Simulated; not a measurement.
The system is GdZnPO, space group R-3m.

```cif
data_structure
_symmetry_space_group_name_H-M 'P 1'
_symmetry_Int_Tables_number 1
_cell_length_a 10.4671
_cell_length_b 10.4671
_cell_length_c 10.4671
_cell_angle_alpha 21.671
_cell_angle_beta 21.671
_cell_angle_gamma 21.671
_cell_volume 137.05
loop_
_atom_site_label
_atom_site_type_symbol
_atom_site_fract_x
_atom_site_fract_y
_atom_site_fract_z
_atom_site_occupancy
Gd1 Gd 0.38038 0.38038 0.38038 1
Gd2 Gd 0.61962 0.61962 0.61962 1
Zn3 Zn 0.80372 0.80372 0.80372 1
Zn4 Zn 0.19628 0.19628 0.19628 1
P5 P 0.11248 0.11248 0.11248 1
P6 P 0.88752 0.88752 0.88752 1
O7 O 0.69471 0.69471 0.69471 1
O8 O 0.30529 0.30529 0.30529 1
```

Method: PBEsol with U = 6 eV on Gd f; plane-wave spin-polarised DFT, collinear, default PAW files, self-consistent single point. Settings: cutoff 420 eV, 10×10×10 k-mesh, Fermi-Dirac occupations, smearing width 0.1 eV, initial order antiferro +-, supercell matrix ([1, 0, 0], [0, 1, 0], [0, 0, 1]), start orbitals atoms, PAW set soft 2, starting moments 7 -7 0 0 0 0 0 0 μB. Functional: PBEsol with U = 6 eV on Gd f. The cell is a computed entry of a database, at its computed volume; whether it is the phase that this substance takes at low temperature was not checked, so the results belong to this structure alone. The 4f shell is half filled, so it carries no orbital moment to first order.

Question: Give the site moment at this level of theory.

By Hund's rule a half-filled 4f shell holds seven parallel spins, so Gd carries about 7 μB. Opposed moments of equal size cancel, so the cell has no net moment. Symmetry leaves 4 kinds of site among the 8 atoms, and equivalent atoms carry values of equal size. Of the site moment by atom, the largest in size is 6.86 μB, on Gd1.

Site moment by atom:

```csv
atom,site moment (μB)
Gd1,6.86
Gd2,-6.86
Zn3,0.00
Zn4,0.00
P5,-0.01
P6,0.01
O7,-0.02
O8,0.02
```

The run (SCF, PBEsol+U, spin-polarised, GdZnPO, 8 atoms, k-mesh 10×10×10, cutoff 420 eV) took 1.8 min on 4 threads of Arm Neoverse V1, shared host.

[Logs and program files are shortened in this print: banners, set-up blocks, solver, clock and traceback lines can be left out without a mark of their own.]

[Logs are printed without paths, hosts, clocks, repeated set-up lines and the standing remarks that a program may print on its own settings, such as how far it seeks lower states.]

[Hosts, paths, dates, database ids (printed as entryN), source tags and the programs' standing remarks are cut or masked in the printed files.]

[Where a cell is said to come from a database of computed structures, the database is the Materials Project.]
